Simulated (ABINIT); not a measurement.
# RbH (Fm-3m): a self-consistent loop beyond G0W0, cycle by cycle

Wanted: G0W0 and self-consistent gaps of RbH (Fm-3m), with the cost of the cycles.

Program: ABINIT 10.8.3. Level of theory: LDA and many-body steps on it, plane waves. Results are calculated unless marked as measured.

The database entry behind the starting cell differs from later determinations by our own check (0.1 to 0.3 % short, probably kX units), so it need not match the best structure at ambient conditions.

## 1. The structure

It takes space group Fm-3m (No. 225, cubic). Conventional cell: a = 6.037 Å, b = 6.037 Å, c = 6.037 Å, α = 90.00°, β = 90.00°, γ = 90.00°. Nearest to Rb lie 6 H at 3.02 Å. H has 6 Rb at 3.02 Å nearest. Farther neighbours are not listed.

Structure file:

```cif
data_structure
_symmetry_space_group_name_H-M 'Fm-3m'
_symmetry_Int_Tables_number 225
_cell_length_a 6.0370
_cell_length_b 6.0370
_cell_length_c 6.0370
_cell_angle_alpha 90.000
_cell_angle_beta 90.000
_cell_angle_gamma 90.000
_cell_volume 220.02
loop_
_atom_site_label
_atom_site_type_symbol
_atom_site_symmetry_multiplicity
_atom_site_Wyckoff_symbol
_atom_site_fract_x
_atom_site_fract_y
_atom_site_fract_z
_atom_site_occupancy
Rb1 Rb 4 a 0.00000 0.00000 0.00000 1
H1 H 4 b 0.50000 0.00000 0.00000 1
```

The cell and positions come from the Crystallography Open Database and are kept as given unless a step says otherwise.

## 2. Empty states on the mesh, 4×4×4 mesh, 40 bands

This step: ABINIT 10.8.3; DFT, LDA, plane waves, norm-conserving pseudopotentials.

The sums over transitions need many empty states on a uniform mesh; this step solves for them.

The input, run.abi:

```
acell 3*1.0 Angstrom
rprim 
  -0.000000000000 3.018500000000 3.018500000000
  3.018500000000 -0.000000000000 3.018500000000
  3.018500000000 3.018500000000 0.000000000000
ntypat 2
znucl 37 1
natom 2
typat 1 2
xred 
  0.000000000000 0.000000000000 0.000000000000
  0.500000000000 0.500000000000 0.500000000000
pp_dirpath "pseudos"
pseudos "Rb.upf, H.upf"
ecut 31
ngkpt 4 4 4
nshiftk 1
shiftk 0 0 0
kptopt 1
chksymbreak 0
iscf -2
irdden 1
istwfk *1
nband 40
nbdbuf 4
tolwfr 1e-09
nstep 60
prtvol 0
indata_prefix "in"
outdata_prefix "out"
tmpdata_prefix "tmp"
```

Launch:

```
$ OMP_NUM_THREADS=1 mpirun -n 4 abinit run.abi > log
```

Numbers of over 12 decimals in the logs are rounded to 6 here.

The program printed:

```text
.Version 10.8.3 of ABINIT. v10.8.2 released Aug 2026.

 Symmetries : space group Fm -3 m (#225); Bravais cF (face-center cubic)
[... echo of the input left out ...]
== DATASET  1 ==================================================================
-   mpi_nproc: 4, omp_nthreads: 1 (-1 if OMP is not activated)

--- !DatasetInfo
iteration_state: {dtset: 1, }
dimensions: {natom: 2, nkpt: 8, mband: 40, nsppol: 1, nspinor: 1, nspden: 1, mpw: 3119, }
cutoff_energies: {ecut:  31.0, pawecutdg:  -1.0, }
[...]
0.96993    0.96993    0.96993    1.14950    1.18429    1.18429    1.18829    1.18829
   1.18829    1.29011    1.29011    1.29011    1.35779    1.36816    1.36816    1.36816
 prteigrs : prtvol=0 or 1, do not print more k-points.

== END DATASET(S) ==============================================================
================================================================================

 -outvars: echo values of variables after computation  --------
            nband          40
             nkpt           8
          spgroup         225
 [... the other variables as echoed above ...]

 Calculation completed.
```

Elapsed: 5.9 s, on 4 MPI ranks of Intel Xeon Platinum 8488C (Sapphire Rapids), shared host; peak memory 0.31 GiB.

This step gave:

```
gap                                                           : 2.536 eV
k of the valence top                                          : 0.5, 0, 0
k of the conduction bottom                                    : 0.5, 0, 0
least direct gap                                              : 2.536 eV
k points computed                                             : 8
lowest point of the top converged band, above the valence top : 33.56 eV
```

On this mesh the gap is 2.536 eV.

The density comes from a self-consistent run that is not shown.

## 3. Screening, 4×4×4 mesh, 36 bands, screening to 87.1 eV

The RPA dielectric matrix is built and inverted for each q.

This step: RPA screening on LDA, plane waves, norm-conserving pseudopotentials.

Changes to run.abi since step 2:

```diff
@@ -20,10 +20,11 @@
 chksymbreak 0
-iscf -2
-irdden 1
 istwfk *1
-nband 40
-nbdbuf 4
-tolwfr 1e-09
-nstep 60
-prtvol 0
+occopt 1
+irdwfk 1
+optdriver 3
+nband 36
+ecuteps 3.2
+inclvkb 2
+awtr 1
+symchi 1
 indata_prefix "in"
```

The program printed:

```text
.Version 10.8.3 of ABINIT. v10.8.2 released Aug 2026.

 Symmetries : space group Fm -3 m (#225); Bravais cF (face-center cubic)
[... echo of the input left out ...]
== DATASET  1 ==================================================================
-   mpi_nproc: 4, omp_nthreads: 1 (-1 if OMP is not activated)

--- !DatasetInfo
iteration_state: {dtset: 1, }
dimensions: {natom: 2, nkpt: 8, mband: 36, nsppol: 1, nspinor: 1, nspden: 1, mpw: 3119, }
cutoff_energies: {ecut:  31.0, pawecutdg:  -1.0, }
electrons: {nelect:   1.00000000E+01, charge:   0.00000000E+00, occopt:   1.00000000E+00, tsmear:   1.00000000E-02, }

 SCREENING: Calculation of the susceptibility and dielectric matrices

 Based on a program developped by R.W. Godby, V. Olevano, G. Onida, and L. Reining.
 Incorporated in ABINIT by V. Olevano, G.-M. Rignanese, and M. Torrent.
.Using double precision arithmetic ; gwpc =  8

[... cell and pseudopotentials left out ...]
--------------------------------------------------------------------------------

 ==== K-mesh for the wavefunctions ====
 Number of points in the irreducible wedge :     8
[... list of points left out ...]
 Together with 48 symmetry operations and time-reversal symmetry
 yields    64 points in the full Brillouin Zone.

 ==== Q-mesh for the screening function ====
 Number of points in the irreducible wedge :     8
[... list of points left out ...]
 Together with 48 symmetry operations and time-reversal symmetry
 yields    64 points in the full Brillouin Zone.

 setmesh: FFT mesh size selected  =    27x   27x   27
          total number of points  =        19683

 vcoul_init : cutoff-mode = AUXILIARY_FUNCTION
 q-points for optical limit:   1
     1)      0.000010    0.000020    0.000030

- screening: taking advantage of time-reversal symmetry
- Maximum band index for partially occupied states nbvw = 5
- Remaining bands to be divided among processors   nbcw = 31
- Number of bands treated by each node ~7

 Number of electrons calculated from density =   10.0000; Expected =   10.0000
 average of density, n =  0.026940
 r_s =    2.0694
 omega_plasma =   15.8327 [eV]

 calculating chi0 at frequencies [eV] :
  1    0.000000E+00    0.000000E+00
  2    0.000000E+00    1.583272E+01

--------------------------------------------------------------------------------
  q-point number  1        q = ( 0.000000, 0.000000, 0.000000) [r.l.u.]
--------------------------------------------------------------------------------
[... chi0 elements left out ...]
 For q-point:  0.000010 0.000020 0.000030
  dielectric constant =   2.8984
  dielectric constant without local fields =   3.3165

  Average fulfillment of the sum rule on Im[epsilon] for q-point    1 :     63.96  [%]
[... wings left out ...]
  q-point number  2        q = ( 0.250000, 0.000000, 0.000000) [r.l.u.]
--------------------------------------------------------------------------------
[... chi0 elements left out ...]
  Average fulfillment of the sum rule on Im[epsilon] for q-point    2 :     84.89  [%]

 [... 6 further q-points ...]
```

Elapsed: 4.4 s, on 4 MPI ranks; peak memory 0.5 GiB.

Numbers from this step:

- ε∞ with local fields, on this mesh, along the program's q direction: 2.898
- the same without local fields: 3.317
- plasma frequency: 15.83 eV
- plane waves in the screening matrix: 113

Local fields lower ε∞ by 13 %.

## 4. G0W0

The self-energy is evaluated for the states that the input lists, and the levels follow from it, in one-shot runs by the linearised quasiparticle equation.

This step: G0W0 on LDA, plane waves, norm-conserving pseudopotentials.

Changes to run.abi since step 3:

```diff
@@ -23,8 +23,17 @@
 irdwfk 1
-optdriver 3
+optdriver 4
 nband 36
+gwcalctyp 0
+ecutsigx 31
+symsigma 1
+nkptgw 2
+kptgw 
+  0.5000000000 0.0000000000 0.0000000000
+  0.0000000000 0.0000000000 0.0000000000
+bdgw 
+  3 8
+  2 9
 ecuteps 3.2
-inclvkb 2
-awtr 1
-symchi 1
+irdscr 1
+ppmodel 1
 indata_prefix "in"
```

The program printed:

```text
.Version 10.8.3 of ABINIT. v10.8.2 released Aug 2026.

 Symmetries : space group Fm -3 m (#225); Bravais cF (face-center cubic)
[... echo of the input left out ...]
== DATASET  1 ==================================================================
-   mpi_nproc: 4, omp_nthreads: 1 (-1 if OMP is not activated)

--- !DatasetInfo
iteration_state: {dtset: 1, }
dimensions: {natom: 2, nkpt: 8, mband: 36, nsppol: 1, nspinor: 1, nspden: 1, mpw: 3119, }
cutoff_energies: {ecut:  31.0, pawecutdg:  -1.0, }
electrons: {nelect:   1.00000000E+01, charge:   0.00000000E+00, occopt:   1.00000000E+00, tsmear:   1.00000000E-02, }

 SIGMA: Calculation of the GW corrections

 Based on a program developped by R.W. Godby, V. Olevano, G. Onida, and L. Reining.
 Incorporated in ABINIT by V. Olevano, G.-M. Rignanese, and M. Torrent.
.Using double precision arithmetic ; gwpc =  8

[... cell and pseudopotentials left out ...]
--------------------------------------------------------------------------------

 ==== K-mesh for the wavefunctions ====
 Number of points in the irreducible wedge :     8
[... list of points left out ...]
 Together with 48 symmetry operations and time-reversal symmetry
 yields    64 points in the full Brillouin Zone.

 ==== Q-mesh for screening function ====
 Number of points in the irreducible wedge :     8
[... list of points left out ...]
 Together with 48 symmetry operations and time-reversal symmetry
 yields    64 points in the full Brillouin Zone.

 vcoul_init : cutoff-mode = AUXILIARY_FUNCTION
 q-points for optical limit:   1
     1)      0.000010    0.000020    0.000030
 setmesh: FFT mesh size selected  =    45x   45x   45
          total number of points  =        91125

 Number of electrons calculated from density =   10.0000; Expected =   10.0000
 average of density, n =  0.026940
 r_s =    2.0694
 omega_plasma =   15.8327 [eV]

 === KS Band Gaps ===
  >>>> For spin  1
   Minimum direct gap =   2.5356 [eV], located at k-point      :   0.5000  0.0000  0.0000
   Fundamental gap    =   2.5356 [eV], Top of valence bands at :   0.5000  0.0000  0.0000
                                       Bottom of conduction at :   0.5000  0.0000  0.0000
 SIGMA fundamental parameters:
 PLASMON POLE MODEL  1
 number of plane-waves for SigmaX                 3119
 number of plane-waves for SigmaC and W            113
 number of plane-waves for wavefunctions          3119
 number of bands                                    36
 number of independent spin polarizations            1
 number of spinorial components                      1
 number of k-points in IBZ                           8
 number of q-points in IBZ                           8
 number of symmetry operations                      48
 number of k-points in BZ                           64
 number of q-points in BZ                           64
 number of frequencies for dSigma/dE                 9
 frequency step for dSigma/dE [eV]                0.25
 number of omega for Sigma on real axis              0
 max omega for Sigma on real axis  [eV]           0.00
 zcut for avoiding poles [eV]                     0.10

 EPSILON^-1 parameters (SCR file):
 dimension of the eps^-1 matrix on file            113
 dimension of the eps^-1 matrix used               113
 number of plane-waves for wavefunctions          3119
 number of bands                                    36
 number of q-points in IBZ                           8
 number of frequencies                               2
 number of real frequencies                          1
 number of imag frequencies                          1

 matrix elements of self-energy operator (all in [eV])

 Perturbative Calculation

--- !SelfEnergy_ee
iteration_state: {dtset: 1, }
kpoint     : [   0.500,    0.000,    0.000, ]
spin       : 1
KS_gap     :    2.536
QP_gap     :    4.939
Delta_QP_KS:    2.403
data: !SigmaeeData |
     Band     E0 <VxcDFT>   SigX SigC(E0)      Z dSigC/dE  Sig(E)    E-E0       E
        3 -10.629 -15.147 -20.890   3.167   0.780  -0.282 -17.156  -2.008 -12.638
        4 -10.629 -15.147 -20.890   3.167   0.780  -0.282 -17.156  -2.008 -12.638
        5  -0.550 -10.050 -13.445   1.740   0.783  -0.277 -11.346  -1.295  -1.846
        6   1.985  -6.866  -2.799  -2.743   0.838  -0.194  -5.758   1.108   3.093
        7   5.472  -8.410  -3.519  -2.904   0.828  -0.208  -6.764   1.646   7.119
        8   5.472  -8.410  -3.519  -2.904   0.828  -0.208  -6.764   1.646   7.119

--- !SelfEnergy_ee
iteration_state: {dtset: 1, }
kpoint     : [   0.000,    0.000,    0.000, ]
spin       : 1
KS_gap     :    8.543
QP_gap     :   11.063
Delta_QP_KS:    2.520
data: !SigmaeeData |
     Band     E0 <VxcDFT>   SigX SigC(E0)      Z dSigC/dE  Sig(E)    E-E0       E
[...]
7   6.044  -8.470  -3.307  -3.067   0.823  -0.215  -6.744   1.726   7.769
        8   6.044  -8.470  -3.307  -3.067   0.823  -0.215  -6.744   1.726   7.769
        9   6.044  -8.470  -3.307  -3.067   0.823  -0.215  -6.744   1.726   7.769

== END DATASET(S) ==============================================================
================================================================================

 -outvars: echo values of variables after computation  --------
           etotal      0.0000000000E+00
            nband          36
             nkpt           8
          spgroup         225
 [... the other variables as echoed above ...]

 Calculation completed.
```

Run time: 3.5 s. Hardware: 4 MPI ranks; peak memory 0.52 GiB; 13 s of CPU time.

Numbers from this step:

* G0W0 gap on the points computed: 4.939 eV
* starting gap on the mesh: 2.536 eV
* k of the valence top: 0.5, 0, 0
* k of the conduction bottom: 0.5, 0, 0
* Z at the valence top: 0.783
* Z at the conduction bottom: 0.838
* least direct G0W0 gap on the computed points: 4.939 eV

The gap on the mesh goes from 2.54 eV to 4.94 eV, a correction of +2.40 eV.

## 5. QSGW, cycle 1

This step: QSGW on LDA, plane waves, norm-conserving pseudopotentials.

Changes to run.abi since step 4:

```diff
@@ -25,12 +25,24 @@
 nband 36
-gwcalctyp 0
+gwcalctyp 28
 ecutsigx 31
-symsigma 1
-nkptgw 2
+symsigma 0
+nkptgw 8
 kptgw 
+  0.0000000000 0.0000000000 0.0000000000
+  0.2500000000 0.0000000000 0.0000000000
   0.5000000000 0.0000000000 0.0000000000
-  0.0000000000 0.0000000000 0.0000000000
+  0.2500000000 0.2500000000 0.0000000000
+  0.5000000000 0.2500000000 0.0000000000
+  -0.2500000000 0.2500000000 0.0000000000
+  0.5000000000 0.5000000000 0.0000000000
+  -0.2500000000 0.5000000000 0.2500000000
 bdgw 
-  3 8
-  2 9
+  1 11
+  1 11
+  1 11
+  1 11
+  1 11
+  1 11
+  1 11
+  1 11
 ecuteps 3.2
@@ -38,2 +50,3 @@
 ppmodel 1
+rhoqpmix 0.3
 indata_prefix "in"
```

The program printed:

```text
.Version 10.8.3 of ABINIT. v10.8.2 released Aug 2026.

 Symmetries : space group Fm -3 m (#225); Bravais cF (face-center cubic)
[... echo of the input left out ...]
== DATASET  1 ==================================================================
-   mpi_nproc: 4, omp_nthreads: 1 (-1 if OMP is not activated)

--- !DatasetInfo
iteration_state: {dtset: 1, }
dimensions: {natom: 2, nkpt: 8, mband: 36, nsppol: 1, nspinor: 1, nspden: 1, mpw: 3119, }
cutoff_energies: {ecut:  31.0, pawecutdg:  -1.0, }
electrons: {nelect:   1.00000000E+01, charge:   0.00000000E+00, occopt:   1.00000000E+00, tsmear:   1.00000000E-02, }

 SIGMA: Calculation of the GW corrections

 Based on a program developped by R.W. Godby, V. Olevano, G. Onida, and L. Reining.
 Incorporated in ABINIT by V. Olevano, G.-M. Rignanese, and M. Torrent.
.Using double precision arithmetic ; gwpc =  8

[... cell and pseudopotentials left out ...]
--------------------------------------------------------------------------------

 ==== K-mesh for the wavefunctions ====
 Number of points in the irreducible wedge :     8
[... list of points left out ...]
 Together with 48 symmetry operations and time-reversal symmetry
 yields    64 points in the full Brillouin Zone.

 ==== Q-mesh for screening function ====
 Number of points in the irreducible wedge :     8
[... list of points left out ...]
 Together with 48 symmetry operations and time-reversal symmetry
 yields    64 points in the full Brillouin Zone.

 vcoul_init : cutoff-mode = AUXILIARY_FUNCTION
 q-points for optical limit:   1
     1)      0.000010    0.000020    0.000030
 setmesh: FFT mesh size selected  =    45x   45x   45
          total number of points  =        91125

 Number of electrons calculated from density =   10.0000; Expected =   10.0000
[...]
QP_gap     :    8.284
Delta_QP_KS:    3.285
data: !SigmaeeData |
     Band     E_DFT   <VxcDFT>   E(N-1)  <Hhartree>   SigX  SigC[E(N-1)]    Z     dSigC/dE  Sig[E(N)]  DeltaE  E(N)_pert E(N)_diago
[...]
--- !SelfEnergy_ee
iteration_state: {dtset: 1, }
kpoint     : [  -0.250,    0.500,    0.250, ]
spin       : 1
KS_gap     :    5.007
QP_gap     :    8.113
Delta_QP_KS:    3.106
data: !SigmaeeData |
     Band     E_DFT   <VxcDFT>   E(N-1)  <Hhartree>   SigX  SigC[E(N-1)]    Z     dSigC/dE  Sig[E(N)]  DeltaE  E(N)_pert E(N)_diago
[...]
10     9.203    -8.641     9.203    17.844    -3.308    -3.304     1.000     0.000    -6.612     2.028    11.232    11.251
       11     9.321   -10.817     9.321    20.138    -5.039    -3.234     1.000     0.000    -8.273     2.544    11.865    11.871

 New Fermi energy :        2.111218E-02 Ha ,    5.744916E-01 eV
 New Exchange energy :    -3.760147E+00 Ha ,   -1.023188E+02 eV

 === QP Band Gaps ===
  >>>> For spin  1
   Minimum direct gap =   5.5583 [eV], located at k-point      :   0.5000  0.0000  0.0000
   Fundamental gap    =   5.5583 [eV], Top of valence bands at :   0.5000  0.0000  0.0000
                                       Bottom of conduction at :   0.5000  0.0000  0.0000

 writing QP data on file : out_QPS

 Convergence of QP corrections
 >>>>> For spin  1 <<<<<
.  kptgw no:  1; Maximum DeltaE = (   6.412   6.456) for band index:  1
.  kptgw no:  2; Maximum DeltaE = (   3.012   4.574) for band index:  1
.  kptgw no:  3; Maximum DeltaE = (   4.154   0.478) for band index:  1
[...]
.  kptgw no:  7; Maximum DeltaE = (   2.908  -0.000) for band index: 11
.  kptgw no:  8; Maximum DeltaE = (  -2.579   0.000) for band index:  3

== END DATASET(S) ==============================================================
================================================================================

 -outvars: echo values of variables after computation  --------
           etotal      0.0000000000E+00
            nband          36
             nkpt           8
          spgroup         225
 [... the other variables as echoed above ...]

 Calculation completed.
```

The job ended after 33 s (4 MPI ranks; peak memory 1.1 GiB).

Numbers from this step:

| Item | Value |
| --- | --- |
| quasiparticle gap on the mesh | 5.559 eV |
| gap of the density functional on the mesh | 2.536 eV |
| k of the valence top | 0.5, 0, 0 |
| k of the conduction bottom | 0.5, 0, 0 |
| Z at the valence top | 1 |
| Z at the conduction bottom | 1 |
| least direct quasiparticle gap on the computed points | 5.559 eV |

Against G0W0 in ABINIT (4×4×4 mesh, 36 bands, screening to 87.1 eV, Godby-Needs plasmon pole), the gap moves by +0.620 eV.

(Continued in part 2 of 4.)

[Paths, hosts, dates, memory and timing lines, banners, echoed tables and standing remarks are left out of the program output.]

[Logs are printed without paths, hosts, clocks, repeated set-up lines and the standing remarks that a program may print on its own settings, such as how far it seeks lower states.]

[Runs of the session that timed out or met a known fault of the program may be left out.]

[Hosts, paths, dates, database ids (printed as entryN), source tags and the programs' standing remarks are cut or masked in the printed files.]

[G0W0 gaps are taken among the corrected bands and points alone; a level outside them can change the order at an edge.]

[Where the unnamed code stands beside ABINIT at settings called matched, ABINIT's density can come from a denser mesh and the files from another edition; pairs whose starting gaps differed by over 0.03 eV were left out, so agreement reads better than it is.]
